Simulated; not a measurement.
# AlH3 (R-3c): S_H, q = 0

How does the lattice of AlH3 (R-3c) respond to S_H at charge 0, and which states lie at the filling edge? The model is a cell of 64 host atoms with 1 H taken out and 1 S put in.

Main program and level: unnamed code; plane-wave PAW DFT, LDA; relaxation and single points of a defect supercell.

### 1. Starting point

The cell holds 64 atoms: 16 Al, 47 H and 1 S. Its edges and angles: a = 9.236 Å, b = 9.236 Å, c = 9.236 Å, α = 55.4°, β = 55.4°, γ = 55.4°. It derives from AlH3 (space group R-3c). Nearest the centre at fractional (0.375, 0.546, 0.704): S28 at 0.00 Å, Al25 at 1.71 Å, Al58 at 1.71 Å, H31 at 2.41 Å, H13 at 2.41 Å, H29 at 2.41 Å, H23 at 2.41 Å, H14 at 2.44 Å.

Screening for the image-charge correction: ε∞ = (5.15, 5.15, 5.35), ε0 = (11.67, 11.67, 14.54), computed on the host (DFPT, LDA).

The cell's shortest repeat is 8.6 Å.

Spin is on, and the cell's moment is fixed at 1 μB.

### 2. Relaxing the atoms, LDA

Random displacements of about 0.03 Å break the site symmetry at the start, so that the relaxation can reach a distorted minimum if there is one. Forces are taken at one point at (¼, ¼, ¼). The electron count is odd, so at least one spin is unpaired; this run locks the moment at 1 μB.

Input file q0_M1.relax/input.yaml:

```yaml
crystal:
  lattice:
    - [4.29437445, 2.47935828, 7.79164247]
    - [-4.29437445, 2.47935828, 7.79164247]
    - [0.0, -4.95871645, 7.7916425]
  atoms:
    - { symbol: Al, position: [0.25, 0.25, 0.25] }
    - { symbol: Al, position: [0.0, 0.0, 0.0] }
    - { symbol: H, position: [0.20360754, 0.375, 0.04639246] }
    - { symbol: H, position: [0.375, 0.04639246, 0.20360754] }
    - { symbol: H, position: [0.45360754, 0.29639246, 0.125] }
    - { symbol: H, position: [0.125, 0.45360754, 0.29639246] }
    - { symbol: H, position: [0.29639246, 0.125, 0.45360754] }
    - { symbol: H, position: [0.04639246, 0.20360754, 0.375] }
    - { symbol: Al, position: [0.25, 0.25, 0.75] }
    - { symbol: Al, position: [0.0, 0.0, 0.5] }
    - { symbol: H, position: [0.20360754, 0.375, 0.54639246] }
    - { symbol: H, position: [0.375, 0.04639246, 0.70360754] }
    - { symbol: H, position: [0.45360754, 0.29639246, 0.625] }
    - { symbol: H, position: [0.125, 0.45360754, 0.79639246] }
    - { symbol: H, position: [0.29639246, 0.125, 0.95360754] }
    - { symbol: H, position: [0.04639246, 0.20360754, 0.875] }
    - { symbol: Al, position: [0.25, 0.75, 0.25] }
    - { symbol: Al, position: [0.0, 0.5, 0.0] }
    - { symbol: H, position: [0.20360754, 0.875, 0.04639246] }
    - { symbol: H, position: [0.375, 0.54639246, 0.20360754] }
    - { symbol: H, position: [0.45360754, 0.79639246, 0.125] }
    - { symbol: H, position: [0.125, 0.95360754, 0.29639246] }
    - { symbol: H, position: [0.29639246, 0.625, 0.45360754] }
    - { symbol: H, position: [0.04639246, 0.70360754, 0.375] }
    - { symbol: Al, position: [0.25, 0.75, 0.75] }
    - { symbol: Al, position: [0.0, 0.5, 0.5] }
    - { symbol: H, position: [0.20360754, 0.875, 0.54639246] }
    - { symbol: S, position: [0.375, 0.54639246, 0.70360754] }
    - { symbol: H, position: [0.45360754, 0.79639246, 0.625] }
    - { symbol: H, position: [0.125, 0.95360754, 0.79639246] }
    - { symbol: H, position: [0.29639246, 0.625, 0.95360754] }
    - { symbol: H, position: [0.04639246, 0.70360754, 0.875] }
    - { symbol: Al, position: [0.75, 0.25, 0.25] }
    - { symbol: Al, position: [0.5, 0.0, 0.0] }
    - { symbol: H, position: [0.70360754, 0.375, 0.04639246] }
    - { symbol: H, position: [0.875, 0.04639246, 0.20360754] }
    - { symbol: H, position: [0.95360754, 0.29639246, 0.125] }
    - { symbol: H, position: [0.625, 0.45360754, 0.29639246] }
    - { symbol: H, position: [0.79639246, 0.125, 0.45360754] }
    - { symbol: H, position: [0.54639246, 0.20360754, 0.375] }
    - { symbol: Al, position: [0.75, 0.25, 0.75] }
    - { symbol: Al, position: [0.5, 0.0, 0.5] }
    - { symbol: H, position: [0.70360754, 0.375, 0.54639246] }
    - { symbol: H, position: [0.875, 0.04639246, 0.70360754] }
    - { symbol: H, position: [0.95360754, 0.29639246, 0.625] }
    - { symbol: H, position: [0.625, 0.45360754, 0.79639246] }
    - { symbol: H, position: [0.79639246, 0.125, 0.95360754] }
    - { symbol: H, position: [0.54639246, 0.20360754, 0.875] }
    - { symbol: Al, position: [0.75, 0.75, 0.25] }
    - { symbol: Al, position: [0.5, 0.5, 0.0] }
    - { symbol: H, position: [0.70360754, 0.875, 0.04639246] }
    - { symbol: H, position: [0.875, 0.54639246, 0.20360754] }
    - { symbol: H, position: [0.95360754, 0.79639246, 0.125] }
    - { symbol: H, position: [0.625, 0.95360754, 0.29639246] }
    - { symbol: H, position: [0.79639246, 0.625, 0.45360754] }
    - { symbol: H, position: [0.54639246, 0.70360754, 0.375] }
    - { symbol: Al, position: [0.75, 0.75, 0.75] }
    - { symbol: Al, position: [0.5, 0.5, 0.5] }
    - { symbol: H, position: [0.70360754, 0.875, 0.54639246] }
    - { symbol: H, position: [0.875, 0.54639246, 0.70360754] }
    - { symbol: H, position: [0.95360754, 0.79639246, 0.625] }
    - { symbol: H, position: [0.625, 0.95360754, 0.79639246] }
    - { symbol: H, position: [0.79639246, 0.625, 0.95360754] }
    - { symbol: H, position: [0.54639246, 0.70360754, 0.875] }
  host:
    repeats: [2, 2, 2]
    atoms:
      - { symbol: Al, position: [0.5, 0.5, 0.5] }
      - { symbol: Al, position: [0.0, 0.0, 0.0] }
      # ... 6 more atoms of the perfect host
basis:
  ecutwfc: 420
  xc_grid: 2
hamiltonian:
  xc: lda
kpoints:
  mp_grid: { grid: [1, 1, 1], shift: [0.25, 0.25, 0.25] }
magnetization:
  spin_polarized: true
  initial_magnetization: 1
  spin_locking: { lock_magnetization: hard }
scf:
  occupations: { method: fixed }
  max_iter: 100
output:
  forces: true
  charged_corrections:
    epsilon: [5.15, 5.15, 5.35]
    static_epsilon: [11.67, 11.67, 14.54]
    defect_position: [0.375, 0.55869, 0.69131]
relax:
  f_tol: 0.02
  max_steps: 80
  random_displacement: { amplitude: 0.03, seed: 9989 }
checkpoint:
  write: "../q0_M1.relax.run"
  compress: false
  write_wavefunctions: true
  write_every: 100000
```

Run with:

```
$ dft run input.yaml --threads 2 --pin off --max-ram 3768MiB --backend cpu --events-out ev --progress --plain --runs-dir out
```

Numbers of over 12 decimals in the logs are rounded to 6 here.

Output:

```text
[... repeated set-up lines and file paths are left out, and long positions are rounded to six places ...]
Engine: dft, aarch64-unknown-linux-gnu
Pseudopotentials: kind: paw
Pseudopotential: Al, paw, valence charge 3, recommended cutoff 420 eV (normal), Al.paw
Pseudopotential: H, paw, valence charge 1, recommended cutoff 420 eV (normal), H.paw
Pseudopotential: S, paw, valence charge 6, recommended cutoff 420 eV (normal), S.paw
Functional definition: SPW92
  exchange = slater_x
  correlation = pw_c
Crystal: 64 atoms, lattice volume = 497.759 Å³
Basis set: ecut = 420 eV, 9777 PW (Γ), exchange–correlation on 128×128×128 points (8 copies of the dense FFT grid, shifted against one another)
Bands: 115, of which v1, the nominal top of the filled ones, is band 51 counted from 1 (50 counted from 0)
Symmetry: 1 space group operations
k-points: 1
Non-local potential: Al, projectors of the file, l = 0: 2, l = 1: 2, l = 2: 1
Non-local potential: H, projectors of the file, l = 0: 2, l = 1: 1
Non-local potential: S, projectors of the file, l = 0: 2, l = 1: 2, l = 2: 2
PAW form: soft (Blöchl's): semilocal exchange-correlation on the pseudo side does not see the compensation charge
PAW frozen core: Al, regenerated for the run's functional, and the local potential with it (the file was generated under x = pbe(κ = 0.804, μ = 0.219515), c = pbe(β = 0.066725))
PAW frozen core: S, regenerated for the run's functional, and the local potential with it (the file was generated under x = pbe(κ = 0.804, μ = 0.219515), c = pbe(β = 0.066725))
PAW one-centre angular grid: Al, 110 points (default); XC on 64 Gauss nodes
PAW one-centre angular grid: H, 110 points (default); XC on 64 Gauss nodes
PAW one-centre angular grid: S, 110 points (default); XC on 64 Gauss nodes
Initial density: superposition of atomic densities (chi_scale 0.1, normalization cell, long waves kept (reshape's long-wave potential 0.16 eV rms))
Starting moments: Σ|m| = 1 μB on 64 of 64 sites
Initial wavefunctions: pseudopotential atomic-orbital guess
Functional: x = slater, c = lda
SCF iter   1: F=—  HF=-9813.466532 eV  |F-HF|=—  |Δ(HF+E_count)|=         —  Δρ=4.48e-2 (↑4.34e-2 ↓4.48e-2)  dr2=2.94e1  dr2_m=1.08e-1  M=1.000 μB ∫|m|=1.011 μB  β_m=0.30  ethr=3.10e-3  ⟨swp⟩=4.0  Hψ=782  notcnv=0  defer=120
preconditioner: auto → Resta (q_TF=auto, 2.091 Å⁻¹)  ε∞=2.9  [insulator: Δε(μ)=0.193 eV  Ē_g=12.016 eV  n_scr=70 (ndim 8)  ℏωp=16.7 eV  f_vac=0.000  ε∞_Penn≈2.9]
spin=Collinear: Resta preconditioning applied to the charge; magnetization (m = ρ↑ − ρ↓) channel mixes plain (no charge-response kernel on spin).
SCF iter   2: F=—  HF=-9807.676075 eV  |F-HF|=—  |Δ(HF+E_count)|=    5.79e0  Δρ=3.03e-2 (↑2.98e-2 ↓3.03e-2)  dr2=1.37e1  dr2_m=4.24e-2  M=1.000 μB ∫|m|=1.012 μB  β_m=0.62  ethr=3.10e-3  ⟨swp⟩=3.0  Hψ=351  notcnv=0  defer=121
SCF iter   3: F=—  HF=-9802.473230 eV  |F-HF|=—  |Δ(HF+E_count)|=    5.20e0  Δρ=2.29e-3 (↑2.24e-3 ↓2.29e-3)  dr2=7.61e-2  dr2_m=3.96e-4  M=1.000 μB ∫|m|=1.032 μB  β_m=0.65  ethr=3.10e-3  ⟨swp⟩=2.0  Hψ=217  notcnv=0  defer=123
SCF iter   4: F=—  HF=-9802.467147 eV  |F-HF|=—  |Δ(HF+E_count)|=   6.08e-3  Δρ=1.32e-3 (↑9.03e-4 ↓1.32e-3)  dr2=1.82e-2  dr2_m=9.45e-4  M=1.000 μB ∫|m|=1.034 μB  β_m=0.75  ethr=7.53e-5  ⟨swp⟩=2.0  Hψ=302  notcnv=0  defer=125
SCF iter   5: F=—  HF=-9802.468991 eV  |F-HF|=—  |Δ(HF+E_count)|=   1.84e-3  Δρ=1.39e-3 (↑2.20e-4 ↓1.39e-3)  dr2=1.58e-2  dr2_m=1.91e-3  M=1.000 μB ∫|m|=1.036 μB  β_m=0.58  ethr=1.80e-5  ⟨swp⟩=3.0  Hψ=216  notcnv=0  defer=125
SCF iter   6: F=—  HF=-9802.467536 eV  |F-HF|=—  |Δ(HF+E_count)|=   1.45e-3  Δρ=1.67e-4 (↑9.78e-5 ↓1.67e-4)  dr2=4.66e-4  dr2_m=1.44e-5  M=1.000 μB ∫|m|=1.037 μB  β_m=0.66  ethr=1.56e-5  ⟨swp⟩=1.5  Hψ=111  notcnv=0  defer=125
SCF iter   7: F=—  HF=-9802.467651 eV  |F-HF|=—  |Δ(HF+E_count)|=   1.15e-4  Δρ=4.75e-5 (↑3.81e-5 ↓4.75e-5)  dr2=4.01e-5  dr2_m=7.58e-7  M=1.000 μB ∫|m|=1.037 μB  β_m=0.72  ethr=4.61e-7  ⟨swp⟩=2.5  Hψ=211  notcnv=0  defer=124
SCF iter   8: F=—  HF=-9802.467657 eV  |F-HF|=—  |Δ(HF+E_count)|=   6.00e-6  Δρ=1.29e-5 (↑1.17e-5 ↓1.29e-5)  dr2=3.18e-6  dr2_m=5.42e-8  M=1.000 μB ∫|m|=1.038 μB  β_m=0.79  ethr=9.90e-9  ⟨swp⟩=4.0  Hψ=445  notcnv=0
SCF iter   9: F=-9802.467658 eV  HF=-9802.467658 eV  |F-HF|=2.51e-8  |Δ(HF+E_count)|=   8.32e-7  Δρ=3.05e-6 (↑2.37e-6 ↓3.05e-6)  dr2=1.41e-7  dr2_m=3.51e-9  M=1.000 μB ∫|m|=1.038 μB  ethr=3.15e-9  ⟨swp⟩=3.0  Hψ=391  notcnv=0
SCF 1 converged in 9 iterations: F = -9802.467658 eV  dr2 = 1.41e-7
  greatest PAW one-centre occupation: 0.912 electrons in one spin orbital (limit 2), on the S atom at site 27 (counted from 0), in its partial waves of l = 0
relax step   1: F+E_penalty+E_count = -9802.46765750 eV  Δ(F+E_penalty+E_count) = +0.000e0 eV  max|allowed force component| = 1.403e1 eV/Å  Δτ_max = 0.0000 Å  (9 SCF iters, dr2 threshold 1.00e-5 eV, accepted)
[... the SCF cycles and remarks between the steps are left out from here to the last step ...]
relax step   2: F+E_penalty+E_count = -9807.52965873 eV  Δ(F+E_penalty+E_count) = -5.062e0 eV  max|allowed force component| = 3.428e0 eV/Å  Δτ_max = 0.1947 Å  (6 SCF iters, dr2 threshold 1.00e-4 eV, accepted)
relax step   3: F+E_penalty+E_count = -9808.59608139 eV  Δ(F+E_penalty+E_count) = -1.066e0 eV  max|allowed force component| = 7.741e-1 eV/Å  Δτ_max = 0.1988 Å  (5 SCF iters, dr2 threshold 1.00e-4 eV, accepted)
relax step   4: F+E_penalty+E_count = -9808.83911968 eV  Δ(F+E_penalty+E_count) = -2.430e-1 eV  max|allowed force component| = 3.891e-1 eV/Å  Δτ_max = 0.1950 Å  (6 SCF iters, dr2 threshold 3.75e-5 eV, accepted)
relax step   5: F+E_penalty+E_count = -9808.87345050 eV  Δ(F+E_penalty+E_count) = -3.433e-2 eV  max|allowed force component| = 2.699e-1 eV/Å  Δτ_max = 0.1290 Å  (6 SCF iters, dr2 threshold 9.46e-6 eV, accepted)
relax step   6: F+E_penalty+E_count = -9808.88657557 eV  Δ(F+E_penalty+E_count) = -1.313e-2 eV  max|allowed force component| = 5.719e-2 eV/Å  Δτ_max = 0.0308 Å  (5 SCF iters, dr2 threshold 1.84e-5 eV, accepted)
SCF iter   1: F=—  HF=-9808.890047 eV  |F-HF|=—  |Δ(HF+E_count)|=         —  Δρ=5.69e-4 (↑5.40e-4 ↓5.69e-4)  dr2=4.05e-3  dr2_m=4.41e-5  M=1.000 μB ∫|m|=1.038 μB  β_m=0.30  ethr=4.32e-5  ⟨swp⟩=4.0  Hψ=421  notcnv=0  defer=125
SCF iter   2: F=—  HF=-9808.889491 eV  |F-HF|=—  |Δ(HF+E_count)|=   5.56e-4  Δρ=4.06e-4 (↑3.87e-4 ↓4.06e-4)  dr2=2.05e-3  dr2_m=2.24e-5  M=1.000 μB ∫|m|=1.038 μB  β_m=0.65  ethr=4.01e-6  ⟨swp⟩=1.0  Hψ=246  notcnv=0  defer=125
SCF iter   3: F=—  HF=-9808.888921 eV  |F-HF|=—  |Δ(HF+E_count)|=   5.70e-4  Δρ=1.95e-5 (↑1.84e-5 ↓1.95e-5)  dr2=1.04e-5  dr2_m=1.31e-7  M=1.000 μB ∫|m|=1.038 μB  β_m=0.64  ethr=2.03e-6  ⟨swp⟩=2.5  Hψ=209  notcnv=0  defer=120
SCF iter   4: F=—  HF=-9808.889053 eV  |F-HF|=—  |Δ(HF+E_count)|=   1.32e-4  Δρ=7.18e-6 (↑7.18e-6 ↓6.92e-6)  dr2=7.31e-7  dr2_m=1.59e-8  M=1.000 μB ∫|m|=1.038 μB  β_m=0.71  ethr=1.03e-8  ⟨swp⟩=2.0  Hψ=211  notcnv=0  defer=120
iter 5 did not close the SCF: its close was put off for a magnetic moment that had not settled (scf_convergence_deferred on its scf_iter line)
SCF iter   5: F=-9808.889053 eV  HF=-9808.889053 eV  |F-HF|=2.30e-9  |Δ(HF+E_count)|=   6.18e-8  Δρ=2.15e-6 (↑2.14e-6 ↓2.15e-6)  dr2=6.81e-8  dr2_m=2.15e-9  M=1.000 μB ∫|m|=1.038 μB  β_m=0.80  ethr=9.90e-11  ⟨swp⟩=4.0  Hψ=445  notcnv=0
SCF iter   6: F=-9808.889053 eV  HF=-9808.889053 eV  |F-HF|=5.53e-10  |Δ(HF+E_count)|=   1.49e-8  Δρ=3.43e-7 (↑3.16e-7 ↓3.43e-7)  dr2=2.44e-9  dr2_m=4.41e-11  M=1.000 μB ∫|m|=1.038 μB  ethr=6.74e-11  ⟨swp⟩=1.0  Hψ=449  notcnv=0
SCF 7 converged in 6 iterations: F = -9808.889053 eV  dr2 = 2.44e-9
relax step   7: F+E_penalty+E_count = -9808.88905284 eV  Δ(F+E_penalty+E_count) = -2.477e-3 eV  max|allowed force component| = 1.541e-2 eV/Å  Δτ_max = 0.0196 Å  (6 SCF iters, accepted)
NSCF: frozen V_eff on 1 k-points
the band table was solved once a step of the walk had ended and its energy, with any forces and stress, was formed, with the checks that follow a solve (1622 applications of the Hamiltonian). They found nothing against the state; [...]
SCF converged after 6 iterations
Stability checked in part: among states of this total moment the steps that led to this state did not find it unstable. No probe was made; neither looks for a lower state of another moment (fixed_total_moment; see scf.lower_state_search)
Magnetization: 1.0000 μB (51.0000 up, 50.0000 down)
Absolute magnetization: 1.0377 μB (∫|ρ↑−ρ↓|, with the PAW one-centre terms)
Spin contamination: 0.0014 ħ² per cell (⟨S²⟩ above its minimum at these occupations)
Per-site moments (μB) at R_I (Å): [(0.000339423, 0.695107), (0.00077775, 0.699139), (0.000195126, 0.695107), [... 61 left out ...]
Free energy (F): -9808.889053 eV
Harris-Foulkes:  -9808.889053 eV  (|F-HF|=5.53e-10)
Internal energy: -9808.889053 eV  (E = F + TS)
E sigma→0 (E₀):  -9808.889053 eV
Fermi energy:    2.829216 (↑ 2.829216, ↓ 2.525132) eV
--- Per-component energies (eV) ---
  E_band       = -135.233327
  E_kinetic    = 1153.176330
  E_local      = -755.744283  (includes V_loc(G=0)·N_el)
  E_nonlocal   = 261.763019
  E_hartree    = 209.308979
  E_xc         = -1152.880185
  E_vxc        = -1114.861965  (∫ρ·V_xc dr)
  E_paw        = -7683.688902  (= ΣΔE_a)
  E_vpaw       = -98.125690  (= ΣTr[D̂ρ^β])
  E_aug_tail   = -0.058741  (compensation charges beyond the density's cutoff)
  E_ewald      = -1841.809932
  E_core_change = 1.044662  (= ΣΔE_core)
  E_smearing   = -0.000000  (= −TS)
  E_closure    = 0.000000  (closes the sum)
  Σ components = -9808.889053   (vs F -9808.889053, Δ=0.00e0)
--- Forces (eV/Å), atoms counted from 1 ---
  atom   1  Al    -0.00149566    -0.00198533     0.00346640
  atom   2  Al     0.00280947    -0.00512142    -0.00091134
  [... 10 atoms left out ...]
  atom  13  H      0.00087842     0.00334499     0.00250319
  [... 9 atoms left out ...]
  atom  23  H     -0.00101659    -0.00004011    -0.00045075
  [... 1 atom left out ...]
  atom  25  Al    -0.00662363     0.01371973     0.00878388
  [... 1 atom left out ...]
  atom  27  H     -0.00077637     0.00008332    -0.00365098
  atom  28  S      0.00327266    -0.00778579    -0.00005081
  atom  29  H      0.00069408    -0.00065551     0.00003935
  [... 1 atom left out ...]
  atom  31  H     -0.00362008     0.00267330    -0.00504365
  atom  32  H      0.00442395     0.00134134     0.00099710
  [... 23 atoms left out ...]
  atom  56  H     -0.00058705    -0.00262260     0.00110486
  [... 1 atom left out ...]
  atom  58  Al    -0.00632030     0.01284600    -0.01111239
  [... 6 atoms left out ...]
  max |Σ_I F_I| component: 5.30e-6 eV/Å
--- Band table (eV) ---
  k-point 0 ↑: bands = ["-10.0271", "-6.9366", "-5.9246", "-5.1031", [... 107 left out ...] "13.6410", "13.6752", "13.8380", "13.8925"]
  k-point 0 ↓: bands = ["-9.6330", "-6.9004", "-5.8936", "-5.0449", [... 107 left out ...] "13.6634", "13.7074", "13.8640", "13.9305"]
--- Relaxed structure (7 steps of the walk, 7 accepted, 0 SCFs on fresh bases) ---
  F+E_penalty+E_count = -9808.88905284 eV   max|allowed force component| = 1.541e-2 eV/Å
  atoms:
    - { symbol: Al, position: [0.244540, 0.246478, 0.257889] }
    - { symbol: Al, position: [-0.004912, 0.008387, 0.004325] }
    [... 10 atoms left out ...]
    - { symbol: H, position: [0.468895, 0.281358, 0.589496] }
    [... 9 atoms left out ...]
    - { symbol: H, position: [0.304058, 0.619706, 0.445344] }
    [... 1 atom left out ...]
    - { symbol: Al, position: [0.227954, 0.777232, 0.764211] }
    [... 1 atom left out ...]
    - { symbol: H, position: [0.198722, 0.874350, 0.554930] }
    - { symbol: S, position: [0.375517, 0.489926, 0.760028] }
    - { symbol: H, position: [0.446542, 0.804671, 0.630244] }
    [... 1 atom left out ...]
    - { symbol: H, position: [0.281519, 0.660581, 0.968815] }
    - { symbol: H, position: [0.019556, 0.723473, 0.894564] }
    [... 23 atoms left out ...]
    - { symbol: H, position: [0.551986, 0.695065, 0.375382] }
    [... 1 atom left out ...]
    - { symbol: Al, position: [0.522664, 0.485808, 0.472712] }
    [... 6 atoms left out ...]
```

It took 53 s on 2 threads of Arm Neoverse V2, shared host; peak memory 0.89 GiB.

Step by step:

```csv
step,energy less that of the first step (eV),largest force component (eV/Å)
1,0.0000,14.0275
2,-5.0620,3.4278
3,-6.1284,0.7741
4,-6.3715,0.3891
5,-6.4058,0.2699
6,-6.4189,0.0572
7,-6.4214,0.0154
```

The atoms that moved most (Å, from the sites as typed, ahead of the random displacement, the mean shift of all atoms taken out):

```csv
atom,dx,dy,dz,length
S28,0.242,-0.418,0.002,0.483
H31,-0.219,-0.024,0.278,0.355
H13,0.128,0.177,-0.276,0.352
Al25,-0.214,-0.057,0.150,0.267
Al58,0.156,0.157,-0.148,0.266
H43,0.202,0.119,-0.097,0.254
H32,-0.203,-0.114,0.097,0.252
H30,-0.172,0.082,0.102,0.216
```

The largest force component ends at 0.0154 eV/Å, within the tolerance of 0.02 eV/Å. The energy fell by 6.42 eV, counted from the randomly displaced start.

Neighbours of S28 at the end:

```csv
atom,distance (Å)
Al25,2.203
Al58,2.203
H46,2.303
H14,2.314
H48,2.343
H3,2.344
H13,2.637
H31,2.637
```

(Part 1 of 3 ends here.)

[Logs are printed without paths, hosts, clocks, repeated set-up lines and the standing remarks that a program may print on its own settings, such as how far it seeks lower states.]

[Hosts, paths, dates, database ids (printed as entryN), source tags and the programs' standing remarks are cut or masked in the printed files.]

[A defect's name tells the site on which it was built; relaxed atoms can leave that site.]

[For some hosts the program warned that the k-mesh of the response run may be too coarse for force constants and the static dielectric constant; such warnings are not shown here.]
